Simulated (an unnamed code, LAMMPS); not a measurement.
# A ladder of settings on glassy 67P2O5-33MgO (mol %) (80 atoms)

One fixed geometry of glassy 67P2O5-33MgO (mol %) (80 atoms) is solved on a ladder of settings. A setting counts as converged where the r.m.s. difference of forces stays under 1 % of the r.m.s. force.

Calculated with the unnamed code; Kohn-Sham DFT, PBE, PAW (set soft_2), plane waves.

Most raw output is cut from this account.

### Step 1. The starting structure

The cell holds 80 atoms: 20 P, 5 Mg and 55 O. Cell: a = 10.705 Å, b = 10.705 Å, c = 10.705 Å, α = 90.0°, β = 90.0°, γ = 90.0°. 80 atoms (20 P, 5 Mg, 55 O) placed at random at 2.19 g/cm³, melted at 4000 K for 10 ps at fixed volume with the Morse and Coulomb pair potential with partial charges (Pedone, Malavasi, Menziani, Cormack and Segre, J. Phys. Chem. B 110, 11780 (2006)). Quenched from 4000 K to 300 K at 25 K/ps and fixed volume, held 5 ps.

What the set-up can't give: The quench rate of 25 K/ps is many orders above laboratory rates, so the cell is likely richer in defects and strain than a real sample. The network of bonds at the start is that of the classical potential that made the cell, and needn't be the one that DFT or experiment would give. The Brillouin zone is sampled at Γ only, in a cell whose shortest periodic width is 11 Å.

### Step 2. Making the structure

A classical potential makes the cell, at a small fraction of what the same run would cost in DFT.

This step: classical MD, Morse and Coulomb pair potential with partial charges (Pedone, Malavasi, Menziani, Cormack and Segre, J. Phys. Chem. B 110, 11780 (2006)) (LAMMPS 22 Jul 2025 - Update 4).

Contents of in.lmp:

```
# melt-quench of P20Mg5O55
units metal
atom_style charge
boundary p p p
region box block 0 10.7052 0 10.7052 0 10.7052
create_box 3 box
mass 1 30.9738   # P
mass 2 24.3050   # Mg
mass 3 15.9990   # O
create_atoms 1 random 20 317138 NULL overlap 1.5 maxtry 2000
create_atoms 2 random 5 317145 NULL overlap 1.5 maxtry 2000
create_atoms 3 random 55 317152 NULL overlap 1.5 maxtry 2000
pair_style hybrid/overlay pedone 5.5 coul/long 8.0
pair_coeff * * coul/long
pair_coeff 1 3 pedone 0.831326 2.585833 1.800790 1   # P-O
pair_coeff 2 3 pedone 0.038908 2.281000 2.586153 5   # Mg-O
pair_coeff 3 3 pedone 0.042395 1.379316 3.618701 22   # O-O
set type 1 charge 3
set type 2 charge 1.2
set type 3 charge -1.2
kspace_style pppm 1.0e-4
neigh_modify delay 0 every 1 check yes
thermo_style custom step time temp pe press density
thermo_modify norm yes
timestep 0.002
thermo 100
min_style cg
minimize 1e-4 1e-4 200 2000
reset_timestep 0
velocity all create 4000 317139 mom yes dist gaussian
fix lim all nve/limit 0.05
fix lan all langevin 4000 4000 0.2 317140 zero yes
thermo 500
run 1000 post no
# [... 7 lines left out ...]
fix md all nvt temp 4000 300 0.2
run 74000 post no
unfix md
thermo 1250
fix md all nvt temp 300 300 0.2
run 2500 post no
unfix md
write_dump all custom glass.dump id type xs ys zs modify sort id
```

Launch:

```console
> lmp -in in.lmp -log none -nocite
```

### Step 3. Plane-wave single point

This run is the reference for what follows, at a cutoff of 420 eV.

Contents of input.yaml:

```yaml
crystal:
  lattice:
    - [10.7052, 0.0, 0.0]
    - [0.0, 10.7052, 0.0]
    - [0.0, 0.0, 10.7052]
  atoms:
    - { symbol: P, position: [0.12455, 0.4113, 0.11039] }
    - { symbol: P, position: [0.67438, 0.02423, 0.0483] }
    - { symbol: P, position: [0.20369, 0.54753, 0.67655] }
    - { symbol: P, position: [0.36163, 0.06213, 0.7077] }
    - { symbol: P, position: [0.72918, 0.78334, 0.59697] }
    - { symbol: P, position: [0.10716, 0.91423, 0.13836] }
    - { symbol: P, position: [0.35997, 0.94843, 0.44777] }
    - { symbol: P, position: [0.56943, 0.19742, 0.84963] }
[... 68 atom lines left out ...]
    - { symbol: O, position: [0.69581, 0.4021, 0.58812] }
    - { symbol: O, position: [0.20933, 0.40614, 0.64396] }
    - { symbol: O, position: [0.07001, 0.27849, 0.0891] }
    - { symbol: O, position: [0.64483, 0.89391, 0.57306] }
kpoints:
  mp_grid: { grid: [1, 1, 1] }
hamiltonian:
  xc: pbe
scf:
  occupations: { method: fixed }
output:
  forces: true
  stress: true
  populations: intrinsic
  dos:
    method: { smearing: { sigma: 0.08 } }
    de: 0.1
    projected: { site_lists: { Mg: [Mg], O: [O], P: [P] } }
  eigenvalues: true
  write_density: true
  write_potential: true
  volumetric_format: npy
  elf: true
```

Launch:

```console
> dft run input.yaml --threads 4 --pin off --max-ram 8192MiB --backend cpu --events-out ev --progress --plain --runs-dir out
```

It took 12 s on 4 threads of Intel Xeon 6975P-C (Granite Rapids), shared host; peak memory 1.4 GiB; 41 s of CPU time.

The program notes that the exchange-correlation potential is rough where the density is thin.

The run gave:

```
free energy                                      : -55963.3500 eV
free energy per atom                             : -699.5419 eV/atom
SCF cycles                                       : 10
pressure                                         : 1.321 GPa
r.m.s. force component                           : 1.699 eV/Å
longest force                                    : 6.892 eV/Å
Fermi energy                                     : 3.058 eV
gap (highest filled to lowest empty level) : 1.909 eV
```

The r.m.s. force component of 1.7 eV/Å and the pressure of 1.3 GPa set the scale for the differences below.

### Step 4. Norm-conserving potentials (1240 eV)

The potentials are swapped, which tests an error that a higher cutoff doesn't remove. Both sets freeze the same number of core electrons. Besides, the cutoff goes from 420 to 1240 eV.

This step: Kohn-Sham DFT, PBE, norm-conserving pseudopotentials, plane waves (unnamed code).

input.yaml, the sections that differ from step 3:

```yaml
hamiltonian:
  xc: pbe
  pseudopotentials: { kind: nc }
output:
  forces: true
  stress: true
  populations: true
  dos:
    method: { smearing: { sigma: 0.08 } }
    de: 0.1
    projected: { site_lists: { Mg: [Mg], O: [O], P: [P] } }
  eigenvalues: true
# crystal, kpoints, scf: as in step 3
```

Elapsed: 47 s, on 4 threads; peak memory 5.2 GiB; 2.9 min of CPU time.

Forces differ from the reference by 14 meV/Å r.m.s., 0.83 % of their size; the pressure by +0.054 GPa and the gap by -0.032 eV. It took 47 s and 13 cycles; the reference's time can't be set against it, since the two runs asked for unlike analyses.

### Step 5. Dispersion D3(BJ)

Semilocal functionals miss long-range dispersion, so a term for it is added. Such a term doesn't depend on the density, so the levels stay.

This step: Kohn-Sham DFT, PBE+D3(BJ), PAW (set soft_2), plane waves (unnamed code).

input.yaml, the sections that differ from step 4:

```yaml
hamiltonian:
  xc: pbe
  dispersion: d3bj
output:
  forces: true
  stress: true
  populations: intrinsic
  dos:
    method: { smearing: { sigma: 0.15 } }
    de: 0.1
    projected: { site_lists: { Mg: [Mg], O: [O], P: [P] } }
  eigenvalues: true
# crystal, kpoints, scf: as in step 4
```

Wall time 11 s (4 threads); peak memory 1.4 GiB.

Forces differ from the reference by 9.0 meV/Å r.m.s., 0.53 % of their size; the pressure by -1.3 GPa.

### Step 6. Support functions low

With localised support functions most steps grow linearly with size, though the diagonalisation grows faster unless the density matrix is cut; this run measures error and cost at this size.

This step: Kohn-Sham DFT, PBE, PAW (set soft_2), localised support functions (low) (unnamed code).

input.yaml, the sections that differ from step 5:

```yaml
hamiltonian:
  xc: pbe
scf:
  occupations: { method: fixed }
  eigensolver: { kind: { support_functions: { accuracy: low } } }
  max_iter: 150
output:
  forces: true
  stress: true
  populations: true
  dos:
    method: { smearing: { sigma: 0.1 } }
    de: 0.1
    projected: { site_lists: { Mg: [Mg], O: [O], P: [P] } }
  eigenvalues: true
# crystal, kpoints: as in step 5
```

The job ended after 1.7 min (4 threads; peak memory 2.6 GiB; 6.4 min of CPU time).

The program notes that the band table was not solved further than the SCF left it and it switched symmetry off.

Keys that differ from the reference: support_functions.accuracy = "low" and scf.max_iter = 150.

Forces differ from the reference by 0.95 meV/Å r.m.s., 0.056 % of their size, well within a tolerance of 1 %; the energy by -5.7 meV/atom. It took 1.7 min and 13 cycles; the reference's time can't be set against it, since the two runs asked for unlike analyses.

### Step 7. Functional HSE06

HSE06 mixes in a quarter of exact exchange at short range, which counters self-interaction, at a higher cost.

This step: Kohn-Sham DFT, HSE06, PAW (set soft_2), plane waves (unnamed code).

input.yaml, as its differences from that of step 6:

```diff
@@ -10,7 +10,5 @@
 hamiltonian:
-  xc: pbe
+  xc: hse06
 scf:
   occupations: { method: fixed }
-  eigensolver: { kind: { support_functions: { accuracy: low } } }
-  max_iter: 150
 output:
```

Elapsed: 2.3 min, on 4 threads; peak memory 3.3 GiB.

The program notes that the exchange threshold is loose for the stress and the SCF threshold is loose for the stress.

Forces differ from the reference by 356 meV/Å r.m.s., 21 % of their size; the pressure by -5.2 GPa and the gap by +1.8 eV. It took 2.3 min and 18 cycles; the reference's time can't be set against it, since the two runs asked for unlike analyses.

Numbers from this run:

| Property | Result |
| --- | --- |
| free energy | -55967.2969 eV |
| free energy per atom | -699.5912 eV/atom |
| SCF cycles | 18 |
| pressure | -3.881 GPa |
| r.m.s. force component | 1.765 eV/Å |
| longest force | 7.241 eV/Å |
| Fermi energy | 1.866 eV |
| gap (highest filled to lowest empty level) | 3.712 eV |
| spilling of the projection | 0.01717 |

Length of the force by element and coordination:

| element | coordination | atoms | mean length of the force (eV/Å) | spread | least | most |
| --- | --- | --- | --- | --- | --- | --- |
| Mg | all | 5 | 1.01 | 0.543 | 0.224 | 1.66 |
| Mg | 4 | 3 | 0.603 | 0.285 | 0.224 | 0.914 |
| Mg | 5 | 2 | 1.61 | 0.0453 | 1.57 | 1.66 |
| O | all | 55 | 2.02 | 1.01 | 0.507 | 4.35 |
| O | 1 | 10 | 1.94 | 1.04 | 1.04 | 4.35 |
| O | 2 | 43 | 1.99 | 0.980 | 0.507 | 4.28 |
| O | 3 | 2 | 3.27 | 0.777 | 2.50 | 4.05 |
| P | all | 20 | 4.36 | 2.00 | 1.09 | 7.24 |

States in the cell by windows of 1 eV, zero at the Fermi level; the larger projections on atomic orbitals stand beside the total:

| from (eV) | to (eV) | total | O p | P p | O s |
| --- | --- | --- | --- | --- | --- |
| -18 | -17 | 0.0 | 0.0 | 0.0 | 0.0 |
| -17 | -16 | 4.0 | 2.4 | 0.5 | 0.5 |
| -16 | -15 | 6.8 | 4.1 | 1.0 | 0.8 |
| -15 | -14 | 5.6 | 3.5 | 0.9 | 0.5 |
| -14 | -13 | 7.7 | 5.0 | 1.4 | 0.6 |
| -13 | -12 | 15.8 | 10.8 | 3.5 | 0.6 |
| -12 | -11 | 8.1 | 5.7 | 1.9 | 0.2 |
| -11 | -10 | 2.0 | 1.4 | 0.4 | 0.1 |
| -10 | -9 | 5.7 | 4.2 | 0.6 | 0.5 |
| -9 | -8 | 19.5 | 15.2 | 1.7 | 1.7 |
| -8 | -7 | 36.7 | 30.1 | 2.6 | 2.5 |
| -7 | -6 | 41.3 | 35.6 | 2.2 | 2.1 |
| -6 | -5 | 32.1 | 28.6 | 1.2 | 1.2 |
| -5 | -4 | 33.0 | 29.5 | 1.2 | 1.2 |
| -4 | -3 | 39.2 | 35.9 | 1.4 | 0.8 |
| -3 | -2 | 39.6 | 37.0 | 1.3 | 0.4 |
| -2 | -1 | 23.7 | 22.4 | 0.7 | 0.1 |
| -1 | 0 | 8.4 | 8.1 | 0.1 | 0.0 |
| 0 | 1 | 0.7 | 0.7 | 0.0 | 0.0 |
| 1 | 3 | 0.0 | 0.0 | 0.0 | 0.0 |
| 3 | 4 | 2.0 | 0.1 | 0.3 | 0.5 |
| 4 | 5 | 4.0 | 0.4 | 0.9 | 0.8 |

With fixed occupations the program's Fermi level is the highest filled level; weight inside the gap is the broadening of levels at its edges.

Between -26 and -18 eV lie 97 more states.

The stored curve holds about 427 of the 480 electrons; the rest, give or take the few that broadening carries across the Fermi level, lie in deeper levels below its range.

The levels nearest the highest filled one (over half full), pooled over k-points and spins:

| level less the highest filled one (eV) | occupation |
| --- | --- |
| -1.05 | 2 |
| -1.000 | 2 |
| -0.757 | 2 |
| -0.673 | 2 |
| -0.463 | 2 |
| 0 | 2 |
| 3.71 | 0 |
| 4.78 | 0 |
| 4.82 | 0 |
| 5.22 | 0 |
| 5.41 | 0 |
| 5.70 | 0 |

### Step 8. Functional RPBE

This functional strengthens the gradient correction of exchange, which tends to weaken binding against PBE.

This step: Kohn-Sham DFT, RPBE, PAW (set soft_2), plane waves (unnamed code).

input.yaml, as its differences from that of step 7:

```diff
@@ -10,3 +10,3 @@
 hamiltonian:
-  xc: hse06
+  xc: rpbe
 scf:
```

Elapsed: 9.7 s, on 4 threads; peak memory 1.4 GiB; 34 s of CPU time.

Forces differ from the reference by 89 meV/Å r.m.s., 5.3 % of their size; the pressure by +2.6 GPa and the gap by +0.032 eV.

### Step 9. Cutoff 500 eV

A higher cutoff tests whether the basis of the reference is converged. It goes from 420 to 500 eV.

This step: Kohn-Sham DFT, PBE, PAW (set soft_2), plane waves (unnamed code).

input.yaml, the sections that differ from step 8:

```yaml
hamiltonian:
  xc: pbe
output:
  forces: true
  stress: true
  populations: intrinsic
  dos:
    method: { smearing: { sigma: 0.08 } }
    de: 0.1
    projected: { site_lists: { Mg: [Mg], O: [O], P: [P] } }
  eigenvalues: true
basis:
  ecutwfc: "500 eV"
# crystal, kpoints, scf: as in step 8
```

Wall time 13 s (4 threads); peak memory 1.8 GiB; 47 s of CPU time.

Forces differ from the reference by 1.2 meV/Å r.m.s., 0.069 % of their size, well within a tolerance of 1 %; the energy by -3.9 meV/atom and the pressure by +0.021 GPa.

### Step 10. What each setting buys

Each row is set against the plane-wave reference (Kohn-Sham DFT, PBE, PAW (set soft_2), plane waves; r.m.s. force component 1.70 eV/Å). Energies are set beside the reference only for runs with its functional, potentials and electron count. The program adds a Pulay correction for the finite basis to its stress, so pressure follows the cutoff otherwise than in a code without one. Times are for 4 threads of Intel Xeon 6975P-C (Granite Rapids), shared host. The reference's time includes ELF and grids, which some other runs skip.

| run | Δ force, r.m.s. (meV/Å) | share of r.m.s. force (%) | Δ energy (meV/atom) | Δ pressure (GPa) | Δ gap (eV) | cycles | time | host memory (GiB) |
| --- | --- | --- | --- | --- | --- | --- | --- | --- |
| reference | - | - | - | - | - | 10 | 12 s | 1.4 |
| norm-conserving potentials (1240 eV) | 14.1 | 0.830 | - | 0.0542 | -0.0323 | 13 | 47 s | 5.2 |
| dispersion D3(BJ) | 9.03 | 0.531 | - | -1.32 | 0 | 10 | 11 s | 1.4 |
| support functions low | 0.953 | 0.0561 | -5.71 | 0.017 | -8.0e-4 | 13 | 1.7 min | 2.6 |
| functional HSE06 | 356 | 21.0 | - | -5.20 | 1.80 | 18 | 2.3 min | 3.3 |
| functional RPBE | 89.3 | 5.25 | - | 2.60 | 0.0318 | 10 | 9.7 s | 1.4 |
| cutoff 500 eV | 1.18 | 0.0692 | -3.87 | 0.0214 | 0.001 | 10 | 13 s | 1.8 |

(Continued in part 2 of 2.)

[Logs are printed without paths, hosts, clocks, repeated set-up lines and the standing remarks that a program may print on its own settings, such as how far it seeks lower states.]

[Hosts, paths, dates, database ids (printed as entryN), source tags and the programs' standing remarks are cut or masked in the printed files.]
